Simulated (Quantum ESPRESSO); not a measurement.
# The (111) face of bcc Be (18-atom slab): surface electronic structure, part 2 of 4

Wanted: the bands by layer, the work function or ionisation potential, and valence spectra of the (111) face of bcc Be (18-atom slab).

Quantum ESPRESSO 7.5; DFT, PBEsol, plane waves, ultrasoft GBRV pseudopotentials, scalar-relativistic.

So far. Step 2 (The crystal that the slab is cut from): The run ends at a pressure of -1.92 GPa.

This is not the structure that Be takes at ambient pressure and room temperature (hexagonal, No. 194); it is a model or a phase of other conditions.

**3. Relaxation**

System of this step: Be. The cell holds 18 atoms: 18 Be. Cell: a = 3.544 Å, b = 3.544 Å, c = 26.299 Å, α = 90.0°, β = 90.0°, γ = 60.0°. It derives from Be. How the cell was made: stoichiometric; both faces alike. Regions: L1, 1 atom (1 Be); L2, 1 atom (1 Be); L3, 1 atom (1 Be); mid, 4 atoms (4 Be); rest, 11 atoms (11 Be). Vacuum lies along c.

Levels and vacuum steps follow bond lengths, so the atoms are relaxed first. 6 atoms are held to stand for the bulk.

The input, relax.in:

```
&control
  calculation = 'relax'
  prefix = 'pes'
  outdir = './tmp'
  pseudo_dir = './pp'
  tprnfor = .true.
  nstep = 45
  forc_conv_thr = 0.00117
/
&system
  ibrav = 0
  nat = 18
  ntyp = 1
  ecutwfc = 40.0
  ecutrho = 200.0
  occupations = 'smearing'
  nbnd = 50
  smearing = 'fd'
  degauss = 0.00367
/
&electrons
  conv_thr = 1.8e-08
  mixing_beta = 0.3
  electron_maxstep = 120
  mixing_mode = 'local-TF'
/
&ions
/
ATOMIC_SPECIES
Be 9.0122 be_pbesol_v1.4.uspp.F.UPF
CELL_PARAMETERS angstrom
 3.544361289 0.000000000 0.000000000
 1.772180645 3.069506917 0.000000000
 0.000000000 0.000000000 26.299325216
ATOMIC_POSITIONS crystal
Be 0.000000000 0.000000000 0.733833475
Be 0.333333333 0.333333333 0.706323654
Be 0.666666667 0.666666667 0.678813834
Be 0.000000000 0.000000000 0.651304013
Be 0.333333333 0.333333333 0.623794193
Be 0.666666667 0.666666667 0.596284372
Be 0.000000000 0.000000000 0.568774551 0 0 0
Be 0.333333333 0.333333333 0.541264731 0 0 0
Be 0.666666667 0.666666667 0.513754910 0 0 0
Be 0.000000000 0.000000000 0.486245090 0 0 0
Be 0.333333333 0.333333333 0.458735269 0 0 0
Be 0.666666667 0.666666667 0.431225449 0 0 0
Be 0.000000000 0.000000000 0.403715628
Be 0.333333333 0.333333333 0.376205807
Be 0.666666667 0.666666667 0.348695987
Be 0.000000000 0.000000000 0.321186166
Be 0.333333333 0.333333333 0.293676346
Be 0.666666667 0.666666667 0.266166525
K_POINTS automatic
12 12 1 0 0 0
```

Started as:

```console
OMP_NUM_THREADS=1 mpirun -n 8 pw.x -nk 8 -in relax.in > relax.out
```

The program printed:

```text
[banner, memory and clock lines left out]
Program PWSCF v.7.5 starts

          URL

     Message from routine setup:
     using ibrav=0 with symmetry is DISCOURAGED, use correct ibrav instead

     G-vector sticks info

     bravais-lattice index     =            0
     lattice parameter (alat)  =       6.6979  a.u.
     unit-cell volume          =    1930.8468 (a.u.)^3
     number of atoms/cell      =           18
     number of atomic types    =            1
     number of electrons       =        72.00
     number of Kohn-Sham states=           50
     kinetic-energy cutoff     =      40.0000  Ry
     charge density cutoff     =     200.0000  Ry
     scf convergence threshold =      1.8E-08
     mixing beta               =       0.3000
     number of iterations used =            8  local-TF  mixing
     energy convergence thresh.=      1.0E-04
     force convergence thresh. =      1.2E-03
     Exchange-correlation= SLA  PW   PSX  PSC
                           (   1   4  10   8   0   0   0)
     nstep                     =           45

     celldm(1)=   6.697872  celldm(2)=   0.000000  celldm(3)=   0.000000
     celldm(4)=   0.000000  celldm(5)=   0.000000  celldm(6)=   0.000000

     crystal axes: (cart. coord. in units of alat)
               a(1) = (   1.000000   0.000000   0.000000 )
               a(2) = (   0.500000   0.866025   0.000000 )
               a(3) = (   0.000000   0.000000   7.420046 )

     reciprocal axes: (cart. coord. in units 2 pi/alat)
               b(1) = (  1.000000 -0.577350  0.000000 )
               b(2) = (  0.000000  1.154701  0.000000 )
               b(3) = (  0.000000  0.000000  0.134770 )

     PseudoPot. # 1 for Be read from file:
     ./pp/be_pbesol_v1.4.uspp.F.UPF
     Pseudo is Ultrasoft, Zval =  4.0
     Generated by new atomic code, or converted to UPF format
     Using radial grid of  769 points,  6 beta functions with:
                l(1) =   0
                l(2) =   0
                l(3) =   0
                l(4) =   1
                l(5) =   1
                l(6) =   2
     Q(r) pseudized with 10 coefficients,  rinner =    1.000   1.000   1.000
                                                       1.000   1.000

     atomic species   valence    mass     pseudopotential
     Be                4.00     9.01220     Be( 1.00)

     12 Sym. Ops., with inversion, found ( 6 have fractional translation)

   Cartesian axes

     site n.     atom                  positions (alat units)
         1        Be     tau(   1) = (   0.0000000   0.0000000   5.4450784  )
         2        Be     tau(   2) = (   0.5000000   0.2886751   5.2409543  )
         3        Be     tau(   3) = (   1.0000000   0.5773503   5.0368301  )
         4        Be     tau(   4) = (   0.0000000   0.0000000   4.8327060  )
         5        Be     tau(   5) = (   0.5000000   0.2886751   4.6285819  )
         6        Be     tau(   6) = (   1.0000000   0.5773503   4.4244577  )
         7        Be     tau(   7) = (   0.0000000   0.0000000   4.2203336  )
         8        Be     tau(   8) = (   0.5000000   0.2886751   4.0162094  )
         9        Be     tau(   9) = (   1.0000000   0.5773503   3.8120853  )
        10        Be     tau(  10) = (   0.0000000   0.0000000   3.6079611  )
        11        Be     tau(  11) = (   0.5000000   0.2886751   3.4038370  )
        12        Be     tau(  12) = (   1.0000000   0.5773503   3.1997128  )
        13        Be     tau(  13) = (   0.0000000   0.0000000   2.9955887  )
        14        Be     tau(  14) = (   0.5000000   0.2886751   2.7914645  )
        15        Be     tau(  15) = (   1.0000000   0.5773503   2.5873404  )
        16        Be     tau(  16) = (   0.0000000   0.0000000   2.3832163  )
        17        Be     tau(  17) = (   0.5000000   0.2886751   2.1790921  )
        18        Be     tau(  18) = (   1.0000000   0.5773503   1.9749680  )

     number of k points=    19  Fermi-Dirac smearing, width (Ry)=  0.0037
                       cart. coord. in units 2pi/alat
        k(    1) = (   0.0000000   0.0000000   0.0000000), wk =   0.0138889
        k(    2) = (   0.0000000   0.0962250   0.0000000), wk =   0.0833333
        k(    3) = (   0.0000000   0.1924501   0.0000000), wk =   0.0833333
        k(    4) = (   0.0000000   0.2886751   0.0000000), wk =   0.0833333
        k(    5) = (   0.0000000   0.3849002   0.0000000), wk =   0.0833333
        k(    6) = (   0.0000000   0.4811252   0.0000000), wk =   0.0833333
        k(    7) = (   0.0000000  -0.5773503   0.0000000), wk =   0.0416667
        k(    8) = (   0.0833333   0.1443376   0.0000000), wk =   0.0833333
        k(    9) = (   0.0833333   0.2405626   0.0000000), wk =   0.1666667
        k(   10) = (   0.0833333   0.3367877   0.0000000), wk =   0.1666667
        k(   11) = (   0.0833333   0.4330127   0.0000000), wk =   0.1666667
        k(   12) = (   0.0833333  -0.6254628   0.0000000), wk =   0.1666667
        k(   13) = (   0.1666667   0.2886751   0.0000000), wk =   0.0833333
        k(   14) = (   0.1666667   0.3849002   0.0000000), wk =   0.1666667
        k(   15) = (   0.1666667  -0.6735753   0.0000000), wk =   0.1666667
        k(   16) = (   0.1666667  -0.5773503   0.0000000), wk =   0.0833333
        k(   17) = (   0.2500000  -0.7216878   0.0000000), wk =   0.0833333
        k(   18) = (   0.2500000  -0.6254628   0.0000000), wk =   0.1666667
        k(   19) = (   0.3333333  -0.5773503   0.0000000), wk =   0.0277778

     Dense  grid:    91999 G-vectors     FFT dimensions: (  36,  36, 225)

     Smooth grid:    66171 G-vectors     FFT dimensions: (  27,  27, 216)

     Initial potential from superposition of free atoms

     starting charge      71.9971, renormalised to      72.0000

     negative rho (up, down):  1.608E-04 0.000E+00
     Starting wfcs are   90 randomized atomic wfcs

     per-process dynamical memory:   124.3 Mb

     Self-consistent Calculation

     iteration #  1     ecut=    40.00 Ry     beta= 0.30
     Davidson diagonalization with overlap
     ethr =  1.00E-02,  avg # of iterations =  2.0

     negative rho (up, down):  6.353E-08 0.000E+00

     total energy              =    -505.54267216 Ry
     estimated scf accuracy    <       1.35324525 Ry

     iteration #  2     ecut=    40.00 Ry     beta= 0.30
     Davidson diagonalization with overlap
     ethr =  1.88E-03,  avg # of iterations =  1.0

     total energy              =    -505.34604368 Ry
     estimated scf accuracy    <       0.97943159 Ry

     iteration #  3     ecut=    40.00 Ry     beta= 0.30
     Davidson diagonalization with overlap
[...]
Be               0.6666666670        0.6666666670       
[... cut ...]
[...]
k = 0.0833-0.6255 0.0000 (  8264 PWs)   bands (ev):

[...]
k = 0.1667-0.6736 0.0000 (  8236 PWs)   bands (ev):

[...]
k = 0.1667-0.5774 0.0000 (  8268 PWs)   bands (ev):

[...]
k = 0.2500-0.7217 0.0000 (  8237 PWs)   bands (ev):

[...]
k = 0.2500-0.6255 0.0000 (  8244 PWs)   bands (ev):

[...]
k = 0.3333-0.5774 0.0000 (  8241 PWs)   bands (ev):

[...]
the Fermi energy is     2.4293 ev

!    total energy              =    -505.44643233 Ry
[...]
smearing contrib. (-TS)   =      -0.00189028 Ry
     internal energy E=F+TS    =    -505.44454206 Ry

     The total energy is F=E-TS. E is the sum of the following terms:
     one-electron contribution =   -3790.92683501 Ry
     hartree contribution      =    1822.14889151 Ry
     xc contribution           =     -89.10149006 Ry
     ewald contribution        =    1552.43489150 Ry

     convergence has been achieved in  12 iterations

     Forces acting on atoms (cartesian axes, Ry/au):

[...]
atom   11 type  1   force =    -0.00000000    0.00000000    0.00715814
     atom   12 type  1   force =     0.00000000    0.00000000   -0.01480042
     atom   13 type  1   force =    -0.00000000   -0.00000000   -0.00546935
     atom   14 type  1   force =     0.00000000    0.00000000   -0.00031867
     atom   15 type  1   force =     0.00000000    0.00000000    0.00327023
     atom   16 type  1   force =    -0.00000000   -0.00000000   -0.00026946
     atom   17 type  1   force =    -0.00000000    0.00000000   -0.00363588
     atom   18 type  1   force =     0.00000000   -0.00000000    0.00041213

     Total force =     0.010409     Total SCF correction =     0.000015
     Energy error            =      1.5E-03 Ry
     Gradient error          =      5.5E-03 Ry/Bohr

     number of scf cycles    =   9
     number of bfgs steps    =   8

     energy             old  =    -505.4449637198 Ry
     energy             new  =    -505.4464323345 Ry

     CASE: energy            _new < energy            _old

     new trust radius        =       0.0123700184 bohr
     new conv_thr            =       0.0000000008 Ry

ATOMIC_POSITIONS (crystal)
[...]
Be               0.3333333330        0.3333333330        0.6208751596
Be               0.6666666670        0.6666666670        0.5958154276
Be               0.0000000000        0.0000000000        0.5687745510    0   0   0
Be               0.3333333330        0.3333333330        0.5412647310    0   0   0
Be               0.6666666670        0.6666666670        0.5137549100    0   0   0
Be               0.0000000000        0.0000000000        0.4862450900    0   0   0
Be               0.3333333330        0.3333333330        0.4587352690    0   0   0
Be               0.6666666670        0.6666666670        0.4312254490    0   0   0
Be              -0.0000000000        0.0000000000        0.4041845724
Be               0.3333333330        0.3333333330        0.3791248404
Be               0.6666666670        0.6666666670        0.3472335364
Be              -0.0000000000       -0.0000000000        0.3091061323
Be               0.3333333330        0.3333333330        0.2982841731
Be               0.6666666670        0.6666666670        0.2699298786

     XML data file
     NEW-OLD atomic charge density approx. for the potential

[...]
per-process dynamical memory:   144.6 Mb

     Self-consistent Calculation

[...]
total energy              =    -505.44658659 Ry
     estimated scf accuracy    <       0.00005764 Ry

     iteration #  3     ecut=    40.00 Ry     beta= 0.30
     Davidson diagonalization with overlap
     ethr =  8.00E-08,  avg # of iterations =  2.0

     negative rho (up, down):  1.376E-04 0.000E+00

     total energy              =    -505.44659813 Ry
     estimated scf accuracy    <       0.00000189 Ry

     iteration #  4     ecut=    40.00 Ry     beta= 0.30
     Davidson diagonalization with overlap
     ethr =  2.62E-09,  avg # of iterations =  2.1

     negative rho (up, down):  1.327E-04 0.000E+00

     total energy              =    -505.44659827 Ry
     estimated scf accuracy    <       0.00000072 Ry

     iteration #  5     ecut=    40.00 Ry     beta= 0.30
     Davidson diagonalization with overlap
     ethr =  1.00E-09,  avg # of iterations =  1.4

     negative rho (up, down):  1.318E-04 0.000E+00

     total energy              =    -505.44659829 Ry
     estimated scf accuracy    <       0.00000009 Ry

     iteration #  6     ecut=    40.00 Ry     beta= 0.30
     Davidson diagonalization with overlap
     ethr =  1.23E-10,  avg # of iterations =  2.4

     negative rho (up, down):  1.295E-04 0.000E+00

     total energy              =    -505.44659831 Ry
     estimated scf accuracy    <       0.00000002 Ry

     iteration #  7     ecut=    40.00 Ry     beta= 0.30
     Davidson diagonalization with overlap
     ethr =  2.21E-11,  avg # of iterations =  1.8

     negative rho (up, down):  1.286E-04 0.000E+00

     total energy              =    -505.44659832 Ry
     estimated scf accuracy    <          3.8E-09 Ry

     iteration #  8     ecut=    40.00 Ry     beta= 0.30
     Davidson diagonalization with overlap
     ethr =  5.24E-12,  avg # of iterations =  1.2

     negative rho (up, down):  1.287E-04 0.000E+00

     total energy              =    -505.44659831 Ry
     estimated scf accuracy    <          1.9E-09 Ry

     iteration #  9     ecut=    40.00 Ry     beta= 0.30
     Davidson diagonalization with overlap
     ethr =  2.64E-12,  avg # of iterations =  2.0

     negative rho (up, down):  1.293E-04 0.000E+00

     total energy              =    -505.44659831 Ry
     estimated scf accuracy    <          9.5E-10 Ry

     iteration # 10     ecut=    40.00 Ry     beta= 0.30
     Davidson diagonalization with overlap
     ethr =  1.32E-12,  avg # of iterations =  1.9

     negative rho (up, down):  1.368E-04 0.000E+00

     End of self-consistent calculation

[...]
k = 0.0000 0.3849 0.0000 (  8228 PWs)   bands (ev):

[...]
k = 0.0000 0.4811 0.0000 (  8242 PWs)   bands (ev):

[...]
k = 0.0000-0.5774 0.0000 (  8266 PWs)   bands (ev):

[...]
8.0624   8.7425

          k = 0.0833 0.1443 0.0000 (  8253 PWs)   bands (ev):

[...]
6.4257   6.6440

          k = 0.0833 0.2406 0.0000 (  8255 PWs)   bands (ev):

[...]
6.9836   7.1668

          k = 0.0833 0.3368 0.0000 (  8237 PWs)   bands (ev):

[...]
7.1519   7.6941

          k = 0.0833 0.4330 0.0000 (  8248 PWs)   bands (ev):

[...]
8.0304   8.4408

          k = 0.0833-0.6255 0.0000 (  8264 PWs)   bands (ev):

[...]
7.9850   8.6729

          k = 0.1667 0.2887 0.0000 (  8249 PWs)   bands (ev):

[...]
-0.0295   0.3659   1.2884   2.3169   3.0179   3.7149   4.0716   4.5897
     5.0646   5.3462   5.3965   5.9623   5.9894   6.3408   6.5898   6.7931
     7.0041   7.3979

          k = 0.1667 0.3849 0.0000 (  8236 PWs)   bands (ev):

   -97.1031 -97.1031 -97.0192 -97.0099 -96.9654 -96.9600 -96.9323 -96.9322
   -96.9155 -96.9153 -96.7484 -96.7484 -96.6118 -96.6118 -96.3368 -96.3368
   -95.6152 -95.6152  -7.5542  -6.7924  -5.9720  -5.1084  -3.8409  -3.7258
    -2.9422  -2.9096  -2.3556  -2.1215  -2.0553  -1.5152  -1.2350  -0.8494
    -0.3750  -0.0119   0.6100   1.9556   2.4338   3.7313   3.7635   4.6886
     4.8076   5.2687   5.6984   5.8928   6.3560   6.5672   7.0517   7.4685
     7.6753   7.7324

          k = 0.1667-0.6736 0.0000 (  8236 PWs)   bands
```

It took 8.2 min on 8 MPI ranks of Arm Neoverse V2, shared host; 66 min of CPU time.

Relaxation path:

```csv
step,energy less that of the first step (eV),largest force (eV/Å)
1,0.0000,0.9164
2,-0.0701,0.8288
3,-0.1343,0.7509
4,-0.2095,0.6340
5,-0.2831,0.4521
6,-0.3322,0.3380
7,-0.3488,0.3790
8,-0.3707,0.3618
9,-0.3907,0.3805
10,-0.3929,0.3774
11,-0.3951,0.3714
12,-0.3965,0.3742
13,-0.3975,0.3853
14,-0.3978,0.3931
```

The atoms that moved most (Å):

```csv
atom,dx,dy,dz,length
Be3,0.000,0.000,0.318,0.318
Be16,0.000,0.000,-0.318,0.318
Be18,0.000,0.000,0.105,0.105
Be1,0.000,0.000,-0.105,0.105
Be17,0.000,0.000,0.105,0.105
Be2,0.000,0.000,-0.105,0.105
Be5,0.000,0.000,-0.069,0.069
Be14,0.000,0.000,0.069,0.069
```

Final coordinates:

```cif
data_structure
_symmetry_space_group_name_H-M 'P 1'
_symmetry_Int_Tables_number 1
_cell_length_a 3.5444
_cell_length_b 3.5444
_cell_length_c 26.2993
_cell_angle_alpha 90.000
_cell_angle_beta 90.000
_cell_angle_gamma 60.000
_cell_volume 286.12
loop_
_atom_site_label
_atom_site_type_symbol
_atom_site_fract_x
_atom_site_fract_y
_atom_site_fract_z
_atom_site_occupancy
Be1 Be 0.00000 0.00000 0.72984 1
Be2 Be 0.33333 0.33333 0.70234 1
Be3 Be 0.66667 0.66667 0.69089 1
Be4 Be 0.00000 0.00000 0.65251 1
Be5 Be 0.33333 0.33333 0.62115 1
Be6 Be 0.66667 0.66667 0.59675 1
Be7 Be 0.00000 0.00000 0.56877 1
Be8 Be 0.33333 0.33333 0.54126 1
Be9 Be 0.66667 0.66667 0.51375 1
Be10 Be 0.00000 0.00000 0.48625 1
Be11 Be 0.33333 0.33333 0.45874 1
Be12 Be 0.66667 0.66667 0.43123 1
Be13 Be 0.00000 0.00000 0.40325 1
Be14 Be 0.33333 0.33333 0.37885 1
Be15 Be 0.66667 0.66667 0.34749 1
Be16 Be 0.00000 0.00000 0.30911 1
Be17 Be 0.33333 0.33333 0.29766 1
Be18 Be 0.66667 0.66667 0.27016 1
```

Numbers from this step:

```yaml
free_energy: -6876.9561 eV
fermi_energy: 2.413 eV
```

The relaxation ends 22 meV an atom lower, with a reported largest force of 0.39 eV/Å.

(Part 2 of 4 ends here.)

[Logs are printed without paths, hosts, clocks, repeated set-up lines and the standing remarks that a program may print on its own settings, such as how far it seeks lower states.]

[Hosts, paths, dates, database ids (printed as entryN), source tags and the programs' standing remarks are cut or masked in the printed files.]

[Maps of the electrostatic potential energy from the unnamed code leave out the sawtooth potential of an applied field or a dipole correction, so their vacuum need not be flat; work functions include it.]
